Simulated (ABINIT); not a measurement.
# MgF2 (Sellaite): G0W0 with ABINIT, start to end, part 3 of 3

How does a plane-wave GW calculation on MgF2 (Sellaite) run from the first input to the gap?

ABINIT 10.8.3; PBE and many-body steps on it, plane waves. Known limits of the many-body steps: not at the basis limit; coarse k mesh.

So far. Step 3 (Bands along the symmetry lines): The gap is 7.152 eV, as in the run before at this level. Step 4 (Empty states on the mesh, 2×2×4 mesh, 54 bands): On this mesh the gap is 7.152 eV.

**5. Screening, 2×2×4 mesh, 50 bands, screening to 87.1 eV**

The RPA dielectric matrix is built and inverted for each q.

This step: RPA screening on PBE, plane waves, norm-conserving pseudopotentials.

Contents of run.abi:

```
acell 3*1.0 Angstrom
rprim 
  4.625000000000 0.000000000000 0.000000000000
  0.000000000000 4.625000000000 0.000000000000
  0.000000000000 0.000000000000 3.052000000000
ntypat 2
znucl 12 9
natom 6
typat 1 1 2 2 2 2
xred 
  0.000000000000 0.000000000000 0.000000000000
  0.500000000000 0.500000000000 0.500000000000
  0.303000000000 0.303000000000 0.000000000000
  0.197000000000 0.803000000000 0.500000000000
  0.697000000000 0.697000000000 0.000000000000
  0.803000000000 0.197000000000 0.500000000000
pp_dirpath "pseudos"
pseudos "Mg.upf, F.upf"
ecut 38
ngkpt 2 2 4
nshiftk 1
shiftk 0 0 0
kptopt 1
chksymbreak 0
istwfk *1
occopt 1
irdwfk 1
optdriver 3
nband 50
ecuteps 3.2
inclvkb 2
awtr 1
symchi 1
indata_prefix "in"
outdata_prefix "out"
tmpdata_prefix "tmp"
```

Run with:

```sh
$ OMP_NUM_THREADS=1 mpirun -n 4 abinit run.abi > log
```

Numbers of over 12 decimals in the logs are rounded to 6 here.

What it wrote:

```text
.Version 10.8.3 of ABINIT. v10.8.2 released Aug 2026.

 Symmetries : space group P4_2/m n m (#136); Bravais tP (primitive tetrag.)
[... echo of the input left out ...]
== DATASET  1 ==================================================================
-   mpi_nproc: 4, omp_nthreads: 1 (-1 if OMP is not activated)

--- !DatasetInfo
iteration_state: {dtset: 1, }
dimensions: {natom: 6, nkpt: 9, mband: 50, nsppol: 1, nspinor: 1, nspden: 1, mpw: 4960, }
cutoff_energies: {ecut:  38.0, pawecutdg:  -1.0, }
electrons: {nelect:   4.80000000E+01, charge:   0.00000000E+00, occopt:   1.00000000E+00, tsmear:   1.00000000E-02, }

 SCREENING: Calculation of the susceptibility and dielectric matrices

 Based on a program developped by R.W. Godby, V. Olevano, G. Onida, and L. Reining.
 Incorporated in ABINIT by V. Olevano, G.-M. Rignanese, and M. Torrent.
.Using double precision arithmetic ; gwpc =  8

[... cell and pseudopotentials left out ...]
--------------------------------------------------------------------------------

 ==== K-mesh for the wavefunctions ====
 Number of points in the irreducible wedge :     9
[... list of points left out ...]
 Together with 16 symmetry operations and time-reversal symmetry
 yields    16 points in the full Brillouin Zone.

 ==== Q-mesh for the screening function ====
 Number of points in the irreducible wedge :     9
[... list of points left out ...]
 Together with 16 symmetry operations and time-reversal symmetry
 yields    16 points in the full Brillouin Zone.

 setmesh: FFT mesh size selected  =    32x   32x   24
          total number of points  =        24576

 vcoul_init : cutoff-mode = AUXILIARY_FUNCTION
 q-points for optical limit:   1
     1)      0.000010    0.000020    0.000030

- screening: taking advantage of time-reversal symmetry
- Maximum band index for partially occupied states nbvw = 24
- Remaining bands to be divided among processors   nbcw = 26
- Number of bands treated by each node ~6

 Number of electrons calculated from density =   48.0000; Expected =   48.0000
 average of density, n =  0.108952
 r_s =    1.2988
 omega_plasma =   31.8401 [eV]

 calculating chi0 at frequencies [eV] :
  1    0.000000E+00    0.000000E+00
  2    0.000000E+00    3.184006E+01

--------------------------------------------------------------------------------
  q-point number  1        q = ( 0.000000, 0.000000, 0.000000) [r.l.u.]
--------------------------------------------------------------------------------
[... chi0 elements left out ...]
 For q-point:  0.000010 0.000020 0.000030
  dielectric constant =   1.8914
  dielectric constant without local fields =   1.9385

  Average fulfillment of the sum rule on Im[epsilon] for q-point    1 :     18.58  [%]
[... wings left out ...]
  q-point number  2        q = ( 0.500000, 0.000000, 0.000000) [r.l.u.]
--------------------------------------------------------------------------------
[... chi0 elements left out ...]
  Average fulfillment of the sum rule on Im[epsilon] for q-point    2 :     25.51  [%]

 [... 7 further q-points ...]
```

Elapsed: 23 s, on 4 MPI ranks of Arm Neoverse N1, shared host; peak memory 0.84 GiB.

This step gave:

* ε∞ with local fields, on this mesh, along the program's q direction: 1.891
* the same without local fields: 1.938
* plasma frequency: 31.84 eV
* plane waves in the screening matrix: 129

Local fields lower ε∞ by 2 %. On a Γ-centred mesh this coarse the value itself is usually too large, while a short band sum pulls it down.

**6. Self-energy, 2×2×4 mesh, 50 bands, screening to 87.1 eV**

The self-energy is evaluated for the states that the input lists, and the levels follow from it, in one-shot runs by the linearised quasiparticle equation.

This step: G0W0 on PBE, plane waves, norm-conserving pseudopotentials.

run.abi, as its differences from that of step 5:

```diff
@@ -27,8 +27,15 @@
 irdwfk 1
-optdriver 3
+optdriver 4
 nband 50
+gwcalctyp 0
+ecutsigx 38
+symsigma 1
+nkptgw 1
+kptgw 
+  0.0000000000 0.0000000000 0.0000000000
+bdgw 
+  22 27
 ecuteps 3.2
-inclvkb 2
-awtr 1
-symchi 1
+irdscr 1
+ppmodel 1
 indata_prefix "in"
```

What it wrote:

```text
.Version 10.8.3 of ABINIT. v10.8.2 released Aug 2026.

 Symmetries : space group P4_2/m n m (#136); Bravais tP (primitive tetrag.)
[... echo of the input left out ...]
== DATASET  1 ==================================================================
-   mpi_nproc: 4, omp_nthreads: 1 (-1 if OMP is not activated)

--- !DatasetInfo
iteration_state: {dtset: 1, }
dimensions: {natom: 6, nkpt: 9, mband: 50, nsppol: 1, nspinor: 1, nspden: 1, mpw: 4960, }
cutoff_energies: {ecut:  38.0, pawecutdg:  -1.0, }
electrons: {nelect:   4.80000000E+01, charge:   0.00000000E+00, occopt:   1.00000000E+00, tsmear:   1.00000000E-02, }

 SIGMA: Calculation of the GW corrections

 Based on a program developped by R.W. Godby, V. Olevano, G. Onida, and L. Reining.
 Incorporated in ABINIT by V. Olevano, G.-M. Rignanese, and M. Torrent.
.Using double precision arithmetic ; gwpc =  8

[... cell and pseudopotentials left out ...]
--------------------------------------------------------------------------------

 ==== K-mesh for the wavefunctions ====
 Number of points in the irreducible wedge :     9
[... list of points left out ...]
 Together with 16 symmetry operations and time-reversal symmetry
 yields    16 points in the full Brillouin Zone.

 ==== Q-mesh for screening function ====
 Number of points in the irreducible wedge :     9
[... list of points left out ...]
 Together with 16 symmetry operations and time-reversal symmetry
 yields    16 points in the full Brillouin Zone.

 vcoul_init : cutoff-mode = AUXILIARY_FUNCTION
 q-points for optical limit:   1
     1)      0.000010    0.000020    0.000030
 setmesh: FFT mesh size selected  =    50x   50x   36
          total number of points  =        90000

 Number of electrons calculated from density =   48.0000; Expected =   48.0000
 average of density, n =  0.108952
 r_s =    1.2988
 omega_plasma =   31.8401 [eV]

 === KS Band Gaps ===
  >>>> For spin  1
   Minimum direct gap =   7.1515 [eV], located at k-point      :   0.0000  0.0000  0.0000
   Fundamental gap    =   7.1515 [eV], Top of valence bands at :   0.0000  0.0000  0.0000
                                       Bottom of conduction at :   0.0000  0.0000  0.0000
 SIGMA fundamental parameters:
 PLASMON POLE MODEL  1
 number of plane-waves for SigmaX                 4905
 number of plane-waves for SigmaC and W            129
 number of plane-waves for wavefunctions          4905
 number of bands                                    50
 number of independent spin polarizations            1
 number of spinorial components                      1
 number of k-points in IBZ                           9
 number of q-points in IBZ                           9
 number of symmetry operations                      16
 number of k-points in BZ                           16
 number of q-points in BZ                           16
 number of frequencies for dSigma/dE                 9
 frequency step for dSigma/dE [eV]                0.25
 number of omega for Sigma on real axis              0
 max omega for Sigma on real axis  [eV]           0.00
 zcut for avoiding poles [eV]                     0.10

 EPSILON^-1 parameters (SCR file):
 dimension of the eps^-1 matrix on file            129
 dimension of the eps^-1 matrix used               129
 number of plane-waves for wavefunctions          4905
 number of bands                                    50
 number of q-points in IBZ                           9
 number of frequencies                               2
 number of real frequencies                          1
 number of imag frequencies                          1

 matrix elements of self-energy operator (all in [eV])

 Perturbative Calculation

--- !SelfEnergy_ee
iteration_state: {dtset: 1, }
kpoint     : [   0.000,    0.000,    0.000, ]
spin       : 1
KS_gap     :    7.151
QP_gap     :   11.555
Delta_QP_KS:    4.403
data: !SigmaeeData |
     Band     E0 <VxcDFT>   SigX SigC(E0)      Z dSigC/dE  Sig(E)    E-E0       E
       22  -0.260 -23.180 -30.753   4.772   0.835  -0.198 -25.519  -2.339  -2.599
       23  -0.260 -23.180 -30.753   4.772   0.835  -0.198 -25.519  -2.339  -2.599
       24   0.068 -23.230 -30.906   4.860   0.834  -0.199 -25.578  -2.348  -2.280
       25   7.219 -11.042  -6.514  -2.254   0.904  -0.107  -8.987   2.055   9.275
       26  12.373 -10.208  -5.014  -2.434   0.902  -0.109  -7.720   2.489  14.862
       27  12.373 -10.208  -5.014  -2.434   0.902  -0.109  -7.720   2.489  14.862

== END DATASET(S) ==============================================================
================================================================================

 -outvars: echo values of variables after computation  --------
           etotal      0.0000000000E+00
            nband          50
             nkpt           9
          spgroup         136
 [... the other variables as echoed above ...]

 Calculation completed.
```

Elapsed: 5.3 s, on 4 MPI ranks; peak memory 0.76 GiB; 21 s of CPU time.

This step gave:

* G0W0 gap on the points computed: 11.55 eV
* starting gap on the mesh: 7.152 eV
* k of the valence top: 0, 0, 0
* k of the conduction bottom: 0, 0, 0
* Z at the valence top: 0.834
* Z at the conduction bottom: 0.904
* least direct G0W0 gap on the computed points: 11.55 eV

The gap on the mesh goes from 7.15 eV to 11.55 eV, a correction of +4.40 eV.

Limits: finite bands, cutoff and mesh; coarse k mesh. v1 is the top filled band, c1 the lowest empty one. The levels before and after the correction (eV, zero at the valence-band top of each column):

```
           conduction bottom  valence top
Kohn-Sham               7.15         0.00
     G0W0              11.55         0.00
```

```
             level  energy (eV)
Kohn-Sham  Γ v3-v2       -0.327
Kohn-Sham     Γ v1        0.000
Kohn-Sham     Γ c1        7.152
Kohn-Sham  Γ c2-c3       12.305
     G0W0  Γ v3-v2       -0.319
     G0W0     Γ v1        0.000
     G0W0     Γ c1       11.555
     G0W0  Γ c2-c3       17.142
```

**7. Where the time went**

Times are wall times on 4 MPI ranks of Arm Neoverse N1, shared host, good to a factor of about two.

| step | time | share | memory (GiB) |
| --- | --- | --- | --- |
| ground state | 62 s | 31 % | 0.36 |
| bands along the symmetry lines | 84 s | 42 % | 0.43 |
| empty states on the mesh | 25 s | 13 % | 0.3 |
| screening | 23 s | 11 % | 0.84 |
| self-energy | 5.3 s | 3 % | 0.76 |

**8. Summary of results**

| Item | Value |
| --- | --- |
| PBE gap | 7.15 eV, direct |
| G0W0 gap on the mesh | 11.55 eV |
| GW settings | 2×2×4 mesh, 50 bands, screening to 87.1 eV, Godby-Needs plasmon pole |
| known limits | not at the basis limit; coarse k mesh |

**Reading.** G0W0 moves the gap on the mesh from 7.15 eV to 11.55 eV (+4.40 eV), with Z of 0.83 and 0.90 at the edges. Local fields lower the RPA ε∞ on this mesh from 1.94 to 1.89; a Γ-centred mesh this coarse tends to raise both, most where the direct gap is narrow, while a short band sum lowers them. Only 1 of the mesh's irreducible points was corrected, so a valley elsewhere could overtake. Bands and cutoff are finite, so the gap is not at the basis limit. The miss can reach some tenths of an eV and take either sign; the mesh is an error of its own. In the G0W0 run levels were corrected at 1 k point alone, so a gap called «on the mesh» is the least over those, and an edge elsewhere would be missed. The 2×2×4 mesh is coarse for this cell, which bears on the long-range parts of exchange and screening.

[Paths, hosts, dates, memory and timing lines, banners, echoed tables and standing remarks are left out of the program output.]

[Logs are printed without paths, hosts, clocks, repeated set-up lines and the standing remarks that a program may print on its own settings, such as how far it seeks lower states.]

[Runs of the session that timed out or met a known fault of the program may be left out.]

[Hosts, paths, dates, database ids (printed as entryN), source tags and the programs' standing remarks are cut or masked in the printed files.]

[G0W0 gaps are taken among the corrected bands and points alone; a level outside them can change the order at an edge.]

[Where the unnamed code stands beside ABINIT at settings called matched, ABINIT's density can come from a denser mesh and the files from another edition; pairs whose starting gaps differed by over 0.03 eV were left out, so agreement reads better than it is.]
